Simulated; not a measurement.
Computed results, one entry a study.

**Lattice dynamics of CsH (Fm-3m)**

The structure is cubic, space group Fm-3m (No. 225). The conventional cell has a = 6.254 Å, b = 6.254 Å, c = 6.254 Å, α = 90.00°, β = 90.00°, γ = 90.00°. Nearest to Cs lie 6 H at 3.13 Å. Nearest to H lie 6 Cs at 3.13 Å. Farther neighbours are not listed.

| Quantity | Value |
| --- | --- |
| method | DFT PBEsol, scalar-relativistic, plane waves, PAW; PAW set soft_1 |
| program | unnamed code |
| settings of one run | cutoff 420 eV, 8×8×8 k-mesh, 4×4×4 q-mesh, fixed occupations, PAW set soft 1 |
| cost | 4 runs, 1.7 min in all on 4 threads of Arm Neoverse V1, shared host (the runs of this entry) |
| notes | The database entry behind the starting cell differs from later determinations by our own check (0.1 to 0.3 % short, probably kX units). Spin-orbit coupling is left out, which can matter for the heavy elements here. The PAW files were made for PBE and serve the other functionals too. With the macroscopic field of the longitudinal modes the top of the zone-centre spectrum lies at 689 cm⁻¹, against 401 cm⁻¹ without it. These are harmonic frequencies at zero temperature: anharmonic shifts, linewidths and thermal expansion are left out. |
| space group after relaxation (within 0.01 Å) | Fm-3m |
| volume per atom | 30.6 Å³ |
| gap on the k-mesh | 2.07 eV |
| highest optical mode at the zone centre (no LO-TO term) | 401 cm⁻¹ |
| top of the zone-centre spectrum with the field | 689 cm⁻¹ |
| lowest optical zone-centre mode | 401 cm⁻¹ |
| mean high-frequency dielectric constant | 3.29 |
| mean static dielectric constant | 9.70 |
| largest Born charge (third of the trace) | 1.13 e |
| lowest mode on the q mesh (acoustic modes at Γ apart) | 26.2 cm⁻¹ |
| highest frequency on the path or at a solved wavevector | 698 cm⁻¹ |
| zero-point energy per atom | 52.4 meV |
| heat capacity at 300 K | 20.1 J/(mol atoms K) |
| vibrational entropy at 300 K | 36.4 J/(mol atoms K) |
| Debye temperature (second moment) | 693 K |
| imaginary modes on the 4×4×4 q mesh | none |

The structure is a minimum as far as tested: no mode is imaginary at the 8 irreducible wavevectors of the 4×4×4 mesh, and the softest away from the acoustic zeros lies at 26 cm⁻¹. Without the field, the optical modes at Γ form one degenerate level at 401 cm⁻¹.

[Hosts, paths, dates, database ids (printed as entryN), source tags and the programs' standing remarks are cut or masked in the printed files.]
